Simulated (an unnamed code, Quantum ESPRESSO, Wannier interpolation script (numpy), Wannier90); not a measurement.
# Spin Hall response of PdPt, part 2 of 3

How well does PdPt turn a charge current into a spin current?

Quantum ESPRESSO and Wannier90; PBE, plane waves, spinors with spin–orbit coupling; Wannier interpolation.

So far. Step 2 (Self-consistent run): The run, held to time reversal, converged; its Fermi energy lies at 21.37 eV on this program's zero. Step 6 (A changed input): The number of functions must equal the number of projections that were written, unless a subset of them is selected.

In doubt: a PseudoDojo file used here is known to give poor structures and forces, which bears on pressures, cells, forces and phonons.

## (7) Subspace and localisation

Level of this step: PBE plane-wave DFT on spinors with spin-orbit coupling, PseudoDojo norm-conserving fully relativistic potentials; Wannier functions (Wannier90).

Wannier90 first disentangles the subspace, then fixes the gauge.

w.win

```
num_wann = 36
num_bands = 74
exclude_bands = 1-16
dis_win_max = 64.24
dis_froz_max = 24.37
dis_num_iter = 200
dis_conv_tol = 1e-7
dis_mix_ratio = 0.8
num_iter = 200
conv_tol = 1e-6
conv_window = 4
num_print_cycles = 50
guiding_centres = true
spinors = true
spn_formatted = true
write_u_matrices = true
begin projections
f=0.000000,0.000000,0.000000:s;p;d
f=0.500000,0.500000,0.500000:s;p;d
end projections
begin unit_cell_cart
ang
 1.38340130 0.79870711 4.56036687
 -1.38340130 0.79870711 4.56036687
 0.00000000 -1.59741422 4.56036687
end unit_cell_cart
begin atoms_frac
Pd 0.00000000 0.00000000 0.00000000
Pt 0.50000000 0.50000000 0.50000000
end atoms_frac
mp_grid = 6 6 6
begin kpoints
 0.0000000000 0.0000000000 0.0000000000
 0.0000000000 0.0000000000 0.1666666667
 0.0000000000 0.0000000000 0.3333333333
 ... (the rest of the uniform mesh)
end kpoints
```

Launch:

```console
$ OMP_NUM_THREADS=1 mpirun -n 2 wannier90.x w > wannier90.out
```

The log of the run:

```text
[excerpt: banners, tables of k-points and intermediate centres left out]
                                    SYSTEM
                                    ------
                              Lattice Vectors (Ang)
                    a_1     1.383401   0.798707   4.560367
                    a_2    -1.383401   0.798707   4.560367
                    a_3     0.000000  -1.597414   4.560367
                   Unit Cell Volume:      30.23338  (Ang^3)
                        Reciprocal-Space Vectors (Ang^-1)
                    b_1     2.270919   1.311116   0.459260
                    b_2    -2.270919   1.311116   0.459260
                    b_3    -0.000000  -2.622232   0.459260
 *----------------------------------------------------------------------------*
 |   Site       Fractional Coordinate          Cartesian Coordinate (Ang)     |
 +----------------------------------------------------------------------------+
 | pd   1   0.00000   0.00000   0.00000   |    0.00000   0.00000   0.00000    |
 | pt   1   0.50000   0.50000   0.50000   |    0.00000   0.00000   6.84055    |
 *----------------------------------------------------------------------------*
                                ------------
                                K-POINT GRID
                                ------------
             Grid size =  6 x  6 x  6      Total points =  216
 *---------------------------------- MAIN ------------------------------------*
 |  Number of Wannier Functions               :                36             |
 |  Number of Objective Wannier Functions     :                36             |
 |  Number of input Bloch states              :                74             |
[... cut ...]
  WF centre and spread    4  (  0.309785,  0.304815, -0.567444 )     1.17199175
  WF centre and spread    5  (  0.675832,  0.201184,  0.185311 )     1.13243517
  WF centre and spread    6  (  0.006434,  0.503883,  0.517225 )     1.20003572
  WF centre and spread    7  ( -0.143648, -0.673382,  0.240108 )     1.11785631
  WF centre and spread    8  (  0.174239, -0.626235,  0.327935 )     1.11404574
  WF centre and spread    9  ( -0.001823,  0.006043,  0.271101 )     0.88947017
  WF centre and spread   10  (  0.037775,  0.046979,  0.055980 )     0.75158732
  WF centre and spread   11  (  0.141312, -0.005815, -0.161410 )     0.80846257
  WF centre and spread   12  ( -0.107970,  0.008328,  0.156252 )     0.83559343
  WF centre and spread   13  ( -0.011153, -0.108222, -0.175799 )     0.82357964
  WF centre and spread   14  (  0.050082, -0.211915, -0.231323 )     0.94102597
  WF centre and spread   15  ( -0.144735,  0.113816, -0.006381 )     0.86675765
  WF centre and spread   16  (  0.235436,  0.038622,  0.008002 )     0.88748296
  WF centre and spread   17  (  0.129181, -0.127483,  0.000509 )     0.79931705
  WF centre and spread   18  ( -0.063442,  0.067458, -0.001953 )     0.72777833
  WF centre and spread   19  ( -0.587430,  0.236805,  7.222536 )     1.08082839
  WF centre and spread   20  (  0.608824,  0.261515,  7.120083 )     1.06819757
  WF centre and spread   21  ( -0.336816,  0.061135,  6.207992 )     1.11802401
  WF centre and spread   22  (  0.198807,  0.023603,  6.139670 )     1.15665945
  WF centre and spread   23  (  0.612976,  0.214508,  7.166205 )     1.05326680
  WF centre and spread   24  ( -0.651288,  0.197242,  7.071053 )     1.05797691
  WF centre and spread   25  ( -0.009976, -0.710700,  7.029820 )     1.12501652
  WF centre and spread   26  (  0.074657, -0.690431,  7.069588 )     1.09794957
  WF centre and spread   27  ( -0.025997, -0.005729,  7.085744 )     0.94263568
  WF centre and spread   28  (  0.004163, -0.001077,  7.223242 )     1.02283503
  WF centre and spread   29  (  0.358253, -0.040784,  6.470480 )     1.03564129
  WF centre and spread   30  ( -0.175222, -0.013438,  6.598530 )     0.95972798
  WF centre and spread   31  ( -0.005638, -0.057033,  6.707526 )     0.87848940
  WF centre and spread   32  (  0.007854, -0.051643,  6.679330 )     0.89816239
  WF centre and spread   33  ( -0.005919,  0.414433,  6.824844 )     1.03346137
  WF centre and spread   34  (  0.000446,  0.442504,  6.824232 )     1.03178753
  WF centre and spread   35  (  0.003476, -0.114494,  6.851126 )     0.84585717
  WF centre and spread   36  ( -0.068715, -0.166273,  6.841399 )     0.89537263
  Sum of centres and spreads ( -0.005294, -0.010654,123.135682 )    35.83196896
         Spreads (Ang^2)       Omega I      =    27.571721442
        ================       Omega D      =     0.021203454
                               Omega OD     =     8.239043726
    Final Spread (Ang^2)       Omega Total  =    35.831968622
 Writing checkpoint file w.chk... done
 *---------------------------------------------------------------------------*
 |                               PLOTTING                                    |
 *---------------------------------------------------------------------------*
 *===========================================================================*
 *===========================================================================*
 All done: wannier90 exiting
```

Numbers from this step:

- gauge-invariant spread: 27.57 Å²
- diagonal spread: 0.02120 Å²
- off-diagonal spread: 8.239 Å²
- total spread: 35.83 Å²

## (8) Check of the interpolation

Before any sum the model is held against the path.

w.win

```
(the same file with)
geninterp = true
```

Launch:

```console
$ OMP_NUM_THREADS=1 postw90.x w > geninterp.out
```

The log of the run:

```text
[excerpt: banners, tables of k-points and intermediate centres left out]
                                    SYSTEM
                                    ------
                              Lattice Vectors (Ang)
                    a_1     1.383401   0.798707   4.560367
                    a_2    -1.383401   0.798707   4.560367
                    a_3     0.000000  -1.597414   4.560367
                   Unit Cell Volume:      30.23338  (Ang^3)
                        Reciprocal-Space Vectors (Ang^-1)
                    b_1     2.270919   1.311116   0.459260
                    b_2    -2.270919   1.311116   0.459260
                    b_3    -0.000000  -2.622232   0.459260
 *----------------------------------------------------------------------------*
 |   Site       Fractional Coordinate          Cartesian Coordinate (Ang)     |
 +----------------------------------------------------------------------------+
 | pd   1   0.00000   0.00000   0.00000   |    0.00000   0.00000   0.00000    |
 | pt   1   0.50000   0.50000   0.50000   |    0.00000   0.00000   6.84055    |
 *----------------------------------------------------------------------------*
 *-------------------------------- POSTW90 -----------------------------------*
 |  Number of Wannier Functions               :                36             |
 |  Number of electrons per state             :                 1             |
 |  Scissor shift applied to conduction bands :             0.000             |
 |  Number of valence bands                   :       not defined             |
 |  Fermi energy (eV)                         :             0.000             |
 |  Output verbosity (1=low, 5=high)          :                 1             |
 |  Timing Level (1=low, 5=high)              :                 1             |
[... cut ...]
 *----------------------------------------------------------------------------*
 *----------------------------------------------------------------------------*
 *------------------------Generic Band Interpolation--------------------------*
 |  Compute Properties at given k-points      :                 T             |
 |  Calculate band gradients                  :                 F             |
 |  Write data into a single file             :                 T             |
 *----------------------------------------------------------------------------*
 *---------------------------------- K-MESH ----------------------------------*
 +----------------------------------------------------------------------------+
 |                    Distance to Nearest-Neighbour Shells                    |
 |                    ------------------------------------                    |
 |          Shell             Distance (Ang^-1)          Multiplicity         |
 |          -----             -----------------          ------------         |
 +----------------------------------------------------------------------------+
 | The b-vectors are chosen automatically                                     |
 | The following shells are used:                       1,  2                 |
 +----------------------------------------------------------------------------+
 |                        Shell   # Nearest-Neighbours                        |
 |                        -----   --------------------                        |
 |                          1               2                                 |
 |                          2               6                                 |
 +----------------------------------------------------------------------------+
 | Completeness relation is fully satisfied [Eq. (B1), PRB 56, 12847 (1997)]  |
 +----------------------------------------------------------------------------+
 |                  b_k Vectors (Ang^-1) and Weights (Ang^2)                  |
 |                  ----------------------------------------                  |
 |            No.         b_k(x)      b_k(y)      b_k(z)        w_b           |
 |            ---        --------------------------------     --------        |
 +----------------------------------------------------------------------------+
 |                           b_k Directions (Ang^-1)                          |
 |                           -----------------------                          |
 |            No.           x           y           z                         |
 |            ---        --------------------------------                     |
 +----------------------------------------------------------------------------+
 Reading restart information from file w.chk :
 written on   at 22:35:07 ... done
 *---------------------------------------------------------------------------*
 |                      Generic Band Interpolation routines                  |
 *---------------------------------------------------------------------------*
 |                                All done.                                  |
 *---------------------------------------------------------------------------*
 *===========================================================================*
 *===========================================================================*
 All done: postw90 exiting
```

Wannier model against the run's bands. Electronic bands along the path, in eV, zero at the Fermi level; # counts the bands kept:

```csv
point,#17,#18,#19,#20,#21,#22,#23,#24
Γ,-1.33,-1.33,-0.23,-0.23,0.10,0.10,0.22,0.22
halfway,-1.46,-1.46,-1.33,-1.33,-0.58,-0.58,-0.18,-0.18
T,-1.36,-1.36,-1.35,-1.35,-1.14,-1.14,-0.78,-0.78
halfway,-1.11,-1.11,-0.95,-0.95,0.33,0.33,0.80,0.80
H2,-0.37,-0.37,-0.07,-0.07,5.35,5.35,6.28,6.28
halfway,-0.48,-0.48,-0.11,-0.11,5.16,5.17,6.17,6.17
H0,-0.37,-0.37,-0.07,-0.07,5.34,5.35,6.28,6.28
halfway,-0.43,-0.42,-0.33,-0.32,4.16,4.17,4.55,4.55
L,-0.04,-0.04,0.34,0.34,2.85,2.85,3.78,3.78
halfway,-1.68,-1.68,-0.89,-0.88,-0.47,-0.47,4.58,4.58
Γ,-1.33,-1.33,-0.23,-0.23,0.10,0.10,0.22,0.22
```

The same for DFT:

```csv
point,#17,#18,#19,#20,#21,#22,#23,#24
Γ,-1.33,-1.33,-0.23,-0.23,0.10,0.10,0.22,0.22
T,-1.36,-1.36,-1.35,-1.35,-1.14,-1.14,-0.78,-0.78
H2,-0.37,-0.37,-0.07,-0.07,5.26,5.26,5.88,5.88
H0,-0.37,-0.37,-0.07,-0.07,5.26,5.26,5.88,5.88
L,-0.04,-0.04,0.34,0.34,2.85,2.85,3.65,3.65
Γ,-1.33,-1.33,-0.23,-0.23,0.10,0.10,0.22,0.22
```

Read from the output:

```
miss along the path near the Fermi energy, r.m.s.  : 0.0035 eV
miss along the path near the Fermi energy, largest : 0.0219 eV
```

## (9) Sums over the zone

The spin Berry curvature peaks sharply where spin–orbit coupling splits states near the Fermi energy, so the sum is repeated on finer meshes, and a temperature smooths the occupation step.

A script takes Wannier90's subspace and gauge as they are, with no iterations of its own, and reads the exact spin matrices. Pairs of states closer than 0.02 eV are damped in the spin and orbital sums (the key broadening serves the optics alone). Meshes are rounded to multiples of the Wannier mesh, and the results are averaged over the point group, which imposes its zeros and equalities. The key l_leaves_out drops the listed p shells from the orbital operator. 

berry.in

```
seed = w
model = wannier90
reduce_mesh = true
fermi_energy = 21.37107
temperature = 300
threads = 2
electrons = 20
meshes = 18 18 18  36 36 36  54 54 54
outer_window = 12.25 64.24
frozen_window = 12.25 24.37
l_leaves_out = 2 5  # p shells of the metals
broadening = 0.05
```

Launch:

```console
$ python berry.py berry.in
```

The log of the run:

```text
Wannier interpolation of Berry-phase quantities

 bands 74, functions 36, k-points 216 (6 6 6), neighbours 8
 states in the outer window: 66 to 72; frozen: 20 to 24
 subspace: Omega_I = 27.5717 A^2 [...]; least singular value of the projections 1.36e-01; [...]; share on the trial orbitals 0.9943
 total spread 35.8320 A^2
   n      centre (A)                     spread (A^2)
   1   -0.4630    0.4524    0.3254     1.1397
   2   -0.6511   -0.1421   -0.2651     1.1474
   3   -0.1809    0.1409   -0.6761     1.1755
   4    0.3098    0.3048   -0.5674     1.1720
   5    0.6758    0.2012    0.1853     1.1324
   6    0.0064    0.5039    0.5172     1.2000
[...]
sums are averaged over 24 operations of the point group (12 with time reversal)
 Fermi level of the model for 20 electrons at 300 K: 21.3734 eV (+2 meV from the typed one)
 model ready after 12 s

 anomalous Hall conductivity at the Fermi level (S/cm)
   mesh            T = 0: yz          zx          xy    |  T: yz          zx          xy       seconds   points summed
   18   18   18          0.0         0.0         0.0  |         0.0         0.0         0.0       7.6      5832
   36   36   36          0.0         0.0         0.0  |         0.0         0.0         0.0       8.9      6912
   54   54   54          0.0         0.0         0.0  |         0.0         0.0         0.0      23.2     18360
 mesh 18 18 18: spin Hall z:xy x:yz y:zx    2104.0    1872.3    1692.8; orbital    1210.5     905.3     307.0; Nernst   0.000   0.000   0.000
 mesh 36 36 36: spin Hall z:xy x:yz y:zx    2161.4    1904.7    1817.6; orbital    1119.6     991.5     229.4; Nernst   0.000   0.000   0.000
 mesh 54 54 54: spin Hall z:xy x:yz y:zx    2222.4    1913.9    1754.0; orbital    1151.2     923.1     304.9; Nernst   0.000   0.000   0.000
 largest part removed by the averaging on the shifted mesh 18 18 18 (noise of model and mesh): ahc 9, shc 69, ohc 78

 at the Fermi level, T = 300 K: states below 19.994, density of states 3.458 /eV a cell
[...]
plasma energies xx yy zz (eV):    6.911    6.911    5.839
[...]
spin Hall conductivity ((hbar/e) S/cm); rows current, columns field
   x       -96.5        0.0        0.0
             0.0       96.5     1913.9
             0.0    -1754.0        0.0
   y         0.0       96.5    -1913.9
            96.5        0.0        0.0
          1754.0        0.0        0.0
   z         0.0     2222.4        0.0
         -2222.4        0.0        0.0
             0.0        0.0        0.0
 orbital (atom-centred) Hall conductivity ((hbar/e) S/cm); rows current, columns field
   x       -67.9        0.0        0.0
             0.0       67.9      923.1
             0.0     -304.9        0.0
   y         0.0       67.9     -923.1
            67.9        0.0        0.0
           304.9        0.0        0.0
   z         0.0     1151.2        0.0
         -1151.2        0.0        0.0
             0.0        0.0        0.0
[...]
done after 51 s
```

Wall time 52 s (2 threads); peak memory 0.74 GiB.

The model follows the run's bands within 1.5 eV of the Fermi energy to 3.5 meV r.m.s. and 22 meV at worst, inside the 50 and 400 meV that were set as limits.

On the meshes from coarse to fine the spin Hall component z:xy at 300 K reads 2104, 2161 and 2222 (hbar/e) S/cm. The last step changes it by about 3 %, in the same direction as the step before and not much less, so it is still drifting.

T = 300 K, mesh [54, 54, 54]. Spin Hall conductivity against shift of the Fermi energy, zero at the neutral filling; values in (hbar/e) S/cm:

```csv
shift of the Fermi energy (eV),z:xy,x:yz,y:zx
-1.50,-219,-259,-280
-1.40,-385,-241,-282
-1.35,-390,-210,-232
-1.25,-91.9,7.8,-11.7
-1.20,46.2,68.4,46.6
-1.10,183,147,136
-1.00,263,198,209
-0.95,309,234,267
-0.85,453,327,383
-0.75,563,416,483
-0.70,645,464,535
-0.60,807,625,667
-0.55,883,716,730
-0.45,1243,945,918
-0.35,1680,1272,1195
-0.30,1908,1457,1383
-0.20,2201,1797,1720
-0.10,2315,1998,1853
-0.05,2276,2012,1839
0.00,2222,1914,1754
0.05,2150,1785,1644
0.10,2069,1697,1559
0.20,1895,1535,1419
0.30,1595,1286,1185
0.35,1495,1157,1058
0.45,1308,946,843
0.55,1135,801,670
0.60,1061,760,604
0.70,940,696,536
0.75,875,660,528
0.85,742,579,522
0.95,646,526,494
1.00,610,506,480
1.10,553,467,454
1.20,495,438,428
1.25,468,426,414
1.35,427,401,387
1.40,408,389,379
1.50,374,370,366
```

The orbital current is built from atom-centred L of d and f shells and p of p-block atoms; its size, and at times its sign, hang on that choice and on the model.

T = 300 K, mesh [54, 54, 54]. Table of orbital Hall conductivity by shift of the Fermi energy, zero at the neutral filling; values in (hbar/e) S/cm:

```csv
shift of the Fermi energy (eV),z:xy,x:yz,y:zx
-1.50,4158,4020,3823
-1.40,4103,4042,3880
-1.30,4081,4047,3864
-1.20,4011,4028,3857
-1.10,3984,4026,3793
-1.00,3940,3978,3741
-0.90,3902,3882,3676
-0.80,3838,3752,3577
-0.65,3700,3504,3347
-0.55,3583,3307,3120
-0.45,3328,3003,2842
-0.35,2974,2562,2420
-0.25,2459,2175,1890
-0.15,1960,1734,1190
-0.05,1398,1174,530
0.00,1151,923,305
0.05,1026,738,215
0.15,919,516,275
0.25,660,240,174
0.35,426,-23.4,43.5
0.45,326,-176,12.3
0.55,307,-235,16
0.65,297,-242,22.6
0.80,236,-222,58.6
0.90,233,-171,90.5
1.00,256,-122,129
1.10,277,-78.8,165
1.20,298,-30.4,191
1.30,323,13.9,215
1.40,343,53.4,242
1.50,360,87.4,263
```

(Part 2 of 3 ends here.)

[Logs and program files are shortened in this print: banners, set-up blocks, solver, clock and traceback lines can be left out without a mark of their own.]

[Logs are printed without paths, hosts, clocks, repeated set-up lines and the standing remarks that a program may print on its own settings, such as how far it seeks lower states.]

[Hosts, paths, dates, database ids (printed as entryN), source tags and the programs' standing remarks are cut or masked in the printed files.]

[Where a cell is said to come from a database of computed structures, the database is the Materials Project.]

[Lattice constants of own cells that a recipe calls measured were typed without a cited source.]

[This study's Quantum ESPRESSO runs used version 7.5.]
